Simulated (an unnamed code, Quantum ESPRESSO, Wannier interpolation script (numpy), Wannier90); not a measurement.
**Co: cost and accuracy of the Hall conductivities**

Aim: repeat the whole chain for Co with tighter settings, and see what each step buys.

Main program and level: unnamed code; PBE, plane waves, spinors with spin–orbit coupling; Wannier interpolation.

**What experiment says.** Anomalous Hall conductivity: 480 S/cm (counted along the magnetisation); hexagonal cobalt, as quoted in X. Wang, D. Vanderbilt, J. R. Yates and I. Souza, arXiv:0708.0858 (2007), Table II.

### 1. The structure

Symmetry: P6_3/mmc, No. 194, hexagonal system. Conventional cell: a = 2.507 Å, b = 2.507 Å, c = 4.070 Å, α = 90.00°, β = 90.00°, γ = 120.00°. Nearest to Co lie 12 Co at 2.50 to 2.51 Å.

Structure file:

```cif
data_structure
_symmetry_space_group_name_H-M 'P6_3/mmc'
_symmetry_Int_Tables_number 194
_cell_length_a 2.5074
_cell_length_b 2.5074
_cell_length_c 4.0699
_cell_angle_alpha 90.000
_cell_angle_beta 90.000
_cell_angle_gamma 120.000
_cell_volume 22.16
loop_
_atom_site_label
_atom_site_type_symbol
_atom_site_symmetry_multiplicity
_atom_site_Wyckoff_symbol
_atom_site_fract_x
_atom_site_fract_y
_atom_site_fract_z
_atom_site_occupancy
Co1 Co 2 c 0.33333 0.66667 0.25000 1
```

The cell is taken from the Crystallography Open Database. 

### 2. The state with spin–orbit coupling, the unnamed code

Anomalous and spin Hall currents need spin–orbit coupling here, so the states are spinors from the start. The run fixes the density and the energy scale for the windows of the Wannier step. With the coupling on, the direction of the moments lowers the symmetry and decides which components may be finite. A path through the zone is solved too, as a test for the model.

Starting order: parallel moments, majority spin along (0.00, 0.00, 1.00).

The input, input.yaml:

```yaml
crystal:
  lattice:
    - [2.5074, 0.0, 0.0]
    - [-1.2537, 2.1714720974, 0.0]
    - [0.0, 0.0, 4.0699]
  atoms:
    - { symbol: Co, position: [0.3333333333, 0.6666666667, 0.25], spin: 1.8, spin_axis: [0.0, 0.0, 1.0] }
    - { symbol: Co, position: [0.6666666667, 0.3333333333, 0.75], spin: 1.8, spin_axis: [0.0, 0.0, 1.0] }
kpoints:
  mp_grid: { grid: [8, 8, 4] }
  band_path:
    path:
      - [0.0, 0.0, 0.0]
      - [0.5, 0.0, 0.0]
      - [0.3333333333, 0.3333333333, 0.0]
      - [0.0, 0.0, 0.0]
      - [0.0, 0.0, 0.5]
      - [0.5, 0.0, 0.5]
    npoints: 15
scf:
  occupations: { method: fermi_dirac, width: 0.05 }
  n_extra_bands: 20
  max_iter: 120
hamiltonian:
  xc: pbe
  pseudopotentials: { kind: nc_fr }
magnetization:
  noncollinear: true
  spin_orbit: true
basis:
  ecutwfc: 910.0
output:
  write_bands: true
  eigenvalues: true
checkpoint:
  write: ck
```

Launch:

```sh
$ dft run input.yaml --threads 16 --pin off --max-ram 30720MiB --backend cpu --events-out ev --progress --plain --runs-dir out
```

Numbers of over 12 decimals in the logs are rounded to 6 here.

The program printed:

```text
Warning: basis.ecutwfc = 910 eV is below the records' recommended 1306.14654 eV, and the density's cutoff is lower with it unless basis.ecutrho_ratio is high enough to keep the records' density cutoff: compare with a run at a higher cutoff
scf.n_extra_bands = 20 over 34 filled bands (N_el = 34.0): the run solves 54 bands
Engine: dft, aarch64-unknown-linux-gnu
Pseudopotentials: kind: nc_fr
[...]
k-point 0: bands = [... 30 lower, 17.8967, 17.9081, 18.1000, 18.2423, 18.4098, 18.5541, 18.5724, 18.6483, ... 16 higher]
  k-point 1: bands = [... 30 lower, 17.6462, 17.7414, 17.7964, 17.8337, 17.9494, 18.0722, 18.9254, 18.9718, ... 16 higher]
  k-point 2: bands = [... 30 lower, 17.5120, 17.5120, 17.7541, 17.7541, 17.8358, 17.8358, 19.4440, 19.4440, ... 16 higher]
  k-point 29: bands = [... 30 lower, 17.8542, 17.8711, 18.5968, 18.6925, 19.8257, 19.8435, 23.2266, 23.2360, ... 16 higher]
[key lines of the parts left out:]
SCF converged after 11 iterations
Magnetization: |M| = 3.2406 μB,  M = (-0.0000, -0.0000, +3.2406) μB
Free energy (F): -8325.693340 eV
Fermi energy:    18.766800 eV
```

Elapsed: 9 s, on 16 threads of Arm Neoverse N1, shared host; peak memory 0.97 GiB.

Read from the output:

* Fermi energy: 18.77 eV
* magnetization: 3.241 μB

The run ends ferromagnetic, in the typed pattern.

The cutoff lies under the one recommended for these potentials, to save time; total energies need not be converged at it.

### 3. The Wannier set

The dense sums are done on a tight-binding model made from this coarse mesh. The frozen window covers the Fermi energy, where the model has to be best; the outer window reaches high to give the trial orbitals states to project on.

Trial orbitals: Co 4s, Co 4p and Co 3d (36 spinor functions). The windows are counted from the Fermi energy of the run before: outer to 48.0 eV above it, frozen to 2.0 eV.

input.yaml, the sections that differ from step 2:

```yaml
kpoints:
  mp_grid: { grid: [8, 8, 4] }
checkpoint:
  read: ck
  post_process_only: true
output:
  wannier:
    kmesh: [5, 5, 3]
    projections:
      - { species: Co, l: s, shell: 4 }
      - { species: Co, l: p, shell: 4 }
      - { species: Co, l: d, shell: 3 }
    seedname: w
    disentanglement: { window: [9.63, 66.77], frozen_window: [9.63, 20.77] }
# crystal, scf, hamiltonian, magnetization, basis: as in step 2
```

The program printed:

```text
[...]
Co: the file doesn't list 4p, so it is added from the neutral free atom
[...]
Crystal: 2 atoms, lattice volume = 22.160 Å³
Basis set: ecut = 910 eV, 1389 PW (Γ)
Bands: 54, of which v1, the nominal top of the filled ones, is band 34 counted from 1 (33 counted from 0)
Symmetry: 12 space group operations + 12 with time reversal
[...]
k-points: 30 of 256 (time reversal used)
[...]
--- Band table (eV; the first three rows and the last of 30) ---
  k-point 0: bands = [... 30 lower, 17.8967, 17.9081, 18.1000, 18.2423, 18.4098, 18.5541, 18.5724, 18.6483, ... 16 higher]
  k-point 1: bands = [... 30 lower, 17.6462, 17.7414, 17.7964, 17.8337, 17.9494, 18.0722, 18.9254, 18.9718, ... 16 higher]
  k-point 2: bands = [... 30 lower, 17.5120, 17.5120, 17.7541, 17.7541, 17.8358, 17.8358, 19.4440, 19.4440, ... 16 higher]
  k-point 29: bands = [... 30 lower, 17.8542, 17.8711, 18.5968, 18.6925, 19.8257, 19.8435, 23.2266, 23.2360, ... 16 higher]
[key lines of the parts left out:]
Magnetization: |M| = 3.2406 μB,  M = (-0.0000, +0.0000, +3.2406) μB
Free energy (F): -8325.693340 eV
Fermi energy:    18.766800 eV
```

It took 54 s on 16 threads; peak memory 2.2 GiB; 13 min of CPU time.

The run wrote the overlaps, projections and energies for the next step.

### 4. Berry-phase sums

Now the model is summed over the zone. Several meshes show the convergence; the finer ones use the symmetry of the state to skip equivalent points.

A script picks the subspace from the projections, lowers the spread by a short descent, and takes spin and orbital operators from the orthonormalised projections. Pairs of states closer than 0.02 eV are damped in the spin and orbital sums (the key broadening serves the optics alone). Meshes are rounded to multiples of the Wannier mesh, and the results are averaged over the point group, which imposes its zeros and equalities. The tops of the windows are set anew from the energies on the Wannier mesh. The key l_leaves_out drops the listed p shells from the orbital operator. Vectors are given as (σ_yz, σ_zx, σ_xy). The axis is that of the majority spin, which the programs print as a positive magnetization (up less down electrons); the magnetic moment of electrons points against their spin, so papers that count along it give the other sign.

The input, berry.in:

```
seed = w
model = projections
fermi_energy = 18.76680
temperature = 300
threads = 16
electrons = 18
moments = -0.000 0.000 1.640  -0.000 -0.000 1.640
meshes = 45 45 27  95 95 57  140 140 84
reduce_mesh = true
outer_window = 9.63 66.23
frozen_window = 9.63 20.77
subspace_iterations = 15
spread_steps = 150
start = atomic
l_leaves_out = 3 4  # p shells of the metals
broadening = 0.1
plane = -0.0 -0.5 -0.5  0 1 0  0 0 1
plane_points = 61
node_window = 0.2
node_mesh = 14
tight_binding_limit = true
bands_file = bands.tsv
path = 0 0 0  0.5 -0 0  0.33333333 0.33333333 0  0 0 0  0 0 0.5  0.5 -0 0.5
check_window = 1.5
```

Launch:

```sh
$ python berry.py berry.in
```

The program printed:

```text
Wannier interpolation of Berry-phase quantities

 bands 86, functions 36, k-points 75 (5 5 3), neighbours 8
 states in the outer window: 60 to 68; frozen: 20 to 24
 subspace: Omega_I = 19.2246 A^2 after 15 iterations; least singular value of the projections 7.85e-02; spread descent 150 steps; share on the trial orbitals 0.9890
 total spread 24.9704 A^2
   n      centre (A)                     spread (A^2)
   1    0.2809    1.7894    1.3554     0.8105
   2   -0.2975    1.7980    1.3393     0.8128
   3    1.5278    0.3855    3.3935     0.8085
   4    1.5908    0.3640    3.3600     0.8289
   5    0.1453    1.8014    0.6122     0.8187
   6   -0.0686    1.8141    0.5925     0.8296
[...]
sums are averaged over 24 operations of the point group (12 with time reversal)
 Fermi level of the model for 18 electrons at 300 K: 18.7440 eV (-23 meV from the typed one)

 bands on the path within 1.5 eV of the Fermi level: miss against the run's own, r.m.s. 22.5 meV, largest 283 meV (1622 levels)
 model ready after 41 s

 anomalous Hall conductivity at the Fermi level (S/cm)
   mesh            T = 0: yz          zx          xy    |  T: yz          zx          xy       seconds   points summed
   45   45   27          0.0         0.0      -426.5  |         0.0         0.0      -479.2      21.9     54675
   95   95   57          0.0         0.0      -355.5  |         0.0         0.0      -294.8      12.0     30000
  140  140   84          0.0         0.0      -292.6  |         0.0         0.0      -352.0      35.7     90000
 mesh 45 45 27: spin Hall z:xy x:yz y:zx     -96.5    1136.5    -165.8; orbital    1747.0    1941.0    1815.7; Nernst   0.000   0.000  -0.519
 mesh 95 95 57: spin Hall z:xy x:yz y:zx     -29.8    1049.0    -124.8; orbital    1749.3    1957.7    1810.4; Nernst   0.000   0.000   0.629
 mesh 140 140 84: spin Hall z:xy x:yz y:zx     -33.9    1068.2    -144.2; orbital    1742.8    1959.4    1825.4; Nernst   0.000   0.000   0.740
 without the off-diagonal position elements, mesh 95 95 57, at T:         0.0         0.0      -294.6
 largest part removed by the averaging on the shifted mesh 45 45 27 (noise of model and mesh): ahc 14, shc 39, ohc 77

 at the Fermi level, T = 300 K: states below 18.000, density of states 1.785 /eV a cell
 anomalous Nernst conductivity yz zx xy (A/(m K)):     0.000     0.000     0.740
 plasma energies xx yy zz (eV):    6.292    6.292    6.421
 spin moment of the model (muB):    0.000    0.000    3.282
 orbital moment about the atoms (muB):   0.0000   0.0000   0.1773
 spin Hall conductivity ((hbar/e) S/cm); rows current, columns field
   x         0.0        0.0        0.0
             0.0        0.0     1068.2
             0.0      144.2        0.0
   y         0.0        0.0    -1068.2
             0.0        0.0        0.0
          -144.2        0.0        0.0
   z         0.0      -33.9        0.0
            33.9        0.0        0.0
             0.0        0.0        0.0
 orbital (atom-centred) Hall conductivity ((hbar/e) S/cm); rows current, columns field
   x         0.0        0.0        0.0
             0.0        0.0     1959.4
             0.0    -1825.4        0.0
   y         0.0        0.0    -1959.4
             0.0        0.0        0.0
          1825.4        0.0        0.0
   z         0.0     1742.8        0.0
         -1742.8        0.0        0.0
             0.0        0.0        0.0
[...]
curvature map on 61 x 61 points: largest |Omega| x y z (A^2)       13.7      884.2      271.5

 touching points of neighbouring bands within 0.2 eV: 35 found (20 s; the search isn't exhaustive)
    k (fractional)              lower band  E-EF (eV)  Chern number
  -0.0059  -0.3227  -0.4926       18      -0.104 line or unresolved
   0.0001   0.1980   0.1741       20       0.050 line or unresolved
   0.0521  -0.4070  -0.4450       18       0.126       +1
  -0.3278   0.0623  -0.4859       18      -0.165 line or unresolved
  -0.3546  -0.0524   0.4448       18       0.121 line or unresolved
   0.0624  -0.0734   0.1399       20      -0.078 line or unresolved
   0.0050   0.0044   0.0021       20      -0.173 line or unresolved
  -0.0487  -0.3624   0.4405       18       0.150       -1
  -0.4169   0.0565  -0.4334       18       0.184 line or unresolved
  -0.3344   0.3444  -0.4913       18      -0.058 line or unresolved
  -0.1223   0.0642   0.2049       20       0.043 line or unresolved
  -0.0799   0.0778  -0.1544       20      -0.025 line or unresolved
   0.3180  -0.3178  -0.4891       18      -0.122 line or unresolved
   0.0561   0.0320  -0.1512       20      -0.031 line or unresolved
   0.1653  -0.0869   0.0570       20      -0.184 line or unresolved
   0.0670  -0.1139   0.1923       20       0.013       +1
   0.1974  -0.2015  -0.1598       20       0.042 line or unresolved
   0.0078   0.0008   0.0051       20      -0.173 line or unresolved
  -0.0215   0.4462   0.4998       17       0.072 line or unresolved
   0.0166   0.4313   0.4996       17       0.082 line or unresolved
   0.2991   0.0159   0.4830       18      -0.152 line or unresolved
   0.4574  -0.4574  -0.4999       17       0.158 line or unresolved
  -0.4368   0.4354  -0.4987       15      -0.039 line or unresolved
  -0.0024   0.3296  -0.4927       18      -0.097 line or unresolved
   0.4515   0.4555   0.3676       16      -0.117       -1
   0.4076  -0.3514  -0.4451       18       0.136 line or unresolved
  -0.3509   0.4051  -0.4475       18       0.112 line or unresolved
   0.0009  -0.4282   0.4969       16      -0.040       +1
   0.3468  -0.4016  -0.4519       18       0.103 line or unresolved
  -0.4071   0.3532  -0.4449       18       0.128 line or unresolved
  -0.4537  -0.4551   0.3722       16      -0.107       -1
  -0.4552  -0.0897   0.3768       16      -0.107       -1
  -0.0878  -0.4580   0.3780       16      -0.093       -1
   0.3517   0.0538   0.4476       18       0.120 line or unresolved
   0.0866   0.4591   0.3809       16      -0.086       -1

 done after 148 s
```

Wall time 2.5 min (16 threads); peak memory 0.43 GiB; 23 min of CPU time.

Counting electrons on the dense mesh moves the Fermi energy by -23 meV from the typed one; the mesh and smearing of the self-consistent run and the miss of the model all enter. All sums of the script use the moved value.

The model follows the run's bands within 1.5 eV of the Fermi energy to 23 meV r.m.s. and 283 meV at worst, inside the 50 and 400 meV that were set as limits.

On the meshes from coarse to fine the Hall conductivity along the spin axis at 300 K reads -479, -295 and -352 S/cm. The last step changes it by about 16 %, so the sum is not converged.

On the meshes from coarse to fine the spin Hall component z:xy at 300 K reads -96, -30 and -34 (hbar/e) S/cm. The last step changes it by about 12 %, so the sum is not converged.

T = 300 K, mesh [140, 140, 84]. Table of anomalous Hall conductivity, xy by shift of the Fermi energy, zero at the neutral filling:

| shift of the Fermi energy (eV) | anomalous Hall conductivity, xy (S/cm) |
| --- | --- |
| -1.50 | 171 |
| -1.35 | 213 |
| -1.20 | -1340 |
| -1.05 | -1184 |
| -0.95 | -1040 |
| -0.80 | -1957 |
| -0.65 | -1075 |
| -0.50 | -905 |
| -0.35 | -646 |
| -0.20 | -535 |
| -0.05 | -326 |
| 0.00 | -352 |
| 0.05 | -427 |
| 0.20 | -485 |
| 0.35 | -318 |
| 0.50 | -67.9 |
| 0.65 | 90.7 |
| 0.80 | 238 |
| 0.95 | 81.2 |
| 1.05 | 902 |
| 1.20 | 1175 |
| 1.35 | 936 |
| 1.50 | 323 |

T = 300 K, mesh [140, 140, 84]. Spin Hall conductivity, z:xy against shift of the Fermi energy, zero at the neutral filling:

shift of the Fermi energy (eV), spin Hall conductivity, z:xy ((hbar/e) S/cm) and a bar from the least value:
```
    -1.50        -49 ########
    -1.40         50 ##########
    -1.35         66 ##########
    -1.25         92 ###########
    -1.20          3 #########
    -1.10       -354 
    -1.00       -340 
    -0.95       -155 #####
    -0.85        377 ##################
    -0.75        853 ##############################
    -0.70        511 #####################
    -0.60         -2 #########
    -0.55        -63 #######
    -0.45       -100 ######
    -0.35        -88 #######
    -0.30        -95 ######
    -0.20       -152 #####
    -0.10        -88 #######
    -0.05        -48 ########
     0.00        -34 ########
     0.05        -45 ########
     0.10        -58 #######
     0.20        -45 ########
     0.30         -3 #########
     0.35         17 #########
     0.45         67 ##########
     0.55        114 ############
     0.60        139 ############
     0.70        196 ##############
     0.75        240 ###############
     0.85        223 ##############
     0.95        163 #############
     1.00        257 ###############
     1.10        576 #######################
     1.20        728 ###########################
     1.25        803 #############################
     1.35        467 ####################
     1.40        315 #################
     1.50        192 ##############
```

### 5. The state with spin–orbit coupling, the unnamed code

The chain is run anew with the cutoff, the self-consistent mesh, the Wannier mesh and the top of the frozen window raised together, so their effects aren't told apart.

Starting order: parallel moments, majority spin along (0.00, 0.00, 1.00).

input.yaml, the sections that differ from step 3:

```yaml
kpoints:
  mp_grid: { grid: [10, 10, 5] }
  band_path:
    path:
      - [0.0, 0.0, 0.0]
      - [0.5, 0.0, 0.0]
      - [0.3333333333, 0.3333333333, 0.0]
      - [0.0, 0.0, 0.0]
      - [0.0, 0.0, 0.5]
      - [0.5, 0.0, 0.5]
    npoints: 15
basis:
  ecutwfc: 1040.0
output:
  write_bands: true
  eigenvalues: true
checkpoint:
  write: ck
# crystal, scf, hamiltonian, magnetization: as in step 3
```

Launch:

```sh
$ dft run input.yaml --threads 16 --pin off --max-ram 30720MiB --backend cpu --events-out ev --progress --plain --runs-dir out
```

The program printed:

```text
[...]
Crystal: 2 atoms, lattice volume = 22.160 Å³
Basis set: ecut = 1040 eV, 1737 PW (Γ)
Bands: 54, of which v1, the nominal top of the filled ones, is band 34 counted from 1 (33 counted from 0)
Symmetry: 12 space group operations + 12 with time reversal
[...]
k-points: 42 of 500 (time reversal used)
[...]
k-point 0: bands = [... 30 lower, 17.8592, 17.9169, 18.1328, 18.2754, 18.4063, 18.5416, 18.5980, 18.6739, ... 16 higher]
  k-point 1: bands = [... 30 lower, 17.6637, 17.7339, 17.8139, 17.8251, 18.0284, 18.1573, 18.8438, 18.8956, ... 16 higher]
  k-point 2: bands = [... 30 lower, 17.5630, 17.5734, 17.7348, 17.7942, 17.8296, 17.9333, 19.2771, 19.3183, ... 16 higher]
  k-point 41: bands = [... 30 lower, 17.7613, 17.9021, 18.4505, 18.8418, 19.7637, 19.9291, 22.7535, 23.6151, ... 16 higher]
[key lines of the parts left out:]
SCF converged after 9 iterations
Magnetization: |M| = 3.3780 μB,  M = (-0.0000, -0.0000, +3.3780) μB
Free energy (F): -8327.366389 eV
Fermi energy:    18.727440 eV
```

The job ended after 12 s (16 threads; peak memory 1.2 GiB; 2.9 min of CPU time).

Read from the output:

```
Fermi energy  : 18.73 eV
magnetization : 3.378 μB
```

The run ends ferromagnetic, in the typed pattern.

Against the run before, the free energy moves by -837 meV an atom.

### 6. The Wannier set

The Wannier step is made anew for this run.

Trial orbitals: Co 4s, Co 4p and Co 3d (36 spinor functions). The windows are counted from the Fermi energy of the run before: outer to 48.0 eV above it, frozen to 3.0 eV.

input.yaml, the sections that differ from step 5:

```yaml
kpoints:
  mp_grid: { grid: [10, 10, 5] }
checkpoint:
  read: ck
  post_process_only: true
output:
  wannier:
    kmesh: [6, 6, 4]
    projections:
      - { species: Co, l: s, shell: 4 }
      - { species: Co, l: p, shell: 4 }
      - { species: Co, l: d, shell: 3 }
    seedname: w
    disentanglement:
      window: [9.63, 66.73]
      frozen_window: [9.63, 21.73]
      conv_tol: 1.0e-07
      mix: 1.0
    minimise: true
    conv_tol: 1.0e-05
    max_iter: 1500
    write_tb: true
    ahc: { kmesh: [18, 18, 12], sigma_tolerance_s_per_cm: 50.0 }
# crystal, scf, hamiltonian, magnetization, basis: as in step 5
```

The program printed:

```text
[...]
Co: the file doesn't list 4p, so it is added from the neutral free atom
[...]
Crystal: 2 atoms, lattice volume = 22.160 Å³
Basis set: ecut = 1040 eV, 1737 PW (Γ)
Bands: 54, of which v1, the nominal top of the filled ones, is band 34 counted from 1 (33 counted from 0)
Symmetry: 12 space group operations + 12 with time reversal
[...]
k-points: 42 of 500 (time reversal used)
[...]
WARN: <dir> 958 periodic images of 958 elements of H(R) lie 4.88e-4 to 1.95e-3 Å beyond their element's nearest image, near the 9.77e-4 Å window within which an element is shared among its images; whether they share it moves the interpolated H(k) by 1.9e-2 eV (Frobenius norm, root mean square over the Brillouin zone); at the model's own mesh points H(k) does not change
[key lines of the parts left out:]
Magnetization: |M| = 3.3780 μB,  M = (-0.0000, +0.0000, +3.3780) μB
Free energy (F): -8327.366389 eV
Fermi energy:    18.727440 eV
```

Wall time 2.4 min (16 threads); peak memory 3.1 GiB; 34 min of CPU time.

Numbers from this step:

- gauge-invariant spread: 19.86 Å²
- total spread: 25.53 Å²
- line searches of the spread: 83
- subspace iterations: 229
- mean miss of frozen states between mesh points: 0.005647 eV

The run warns that some states missed the solver's threshold; the test on the path below shows whether that reached the model.

(Continued in part 2 of 3.)

[Logs and program files are shortened in this print: banners, set-up blocks, solver, clock and traceback lines can be left out without a mark of their own.]

[Logs are printed without paths, hosts, clocks, repeated set-up lines and the standing remarks that a program may print on its own settings, such as how far it seeks lower states.]

[Hosts, paths, dates, database ids (printed as entryN), source tags and the programs' standing remarks are cut or masked in the printed files.]

[Where a cell is said to come from a database of computed structures, the database is the Materials Project.]

[Lattice constants of own cells that a recipe calls measured were typed without a cited source.]

[This study's Quantum ESPRESSO runs used version 7.5.]
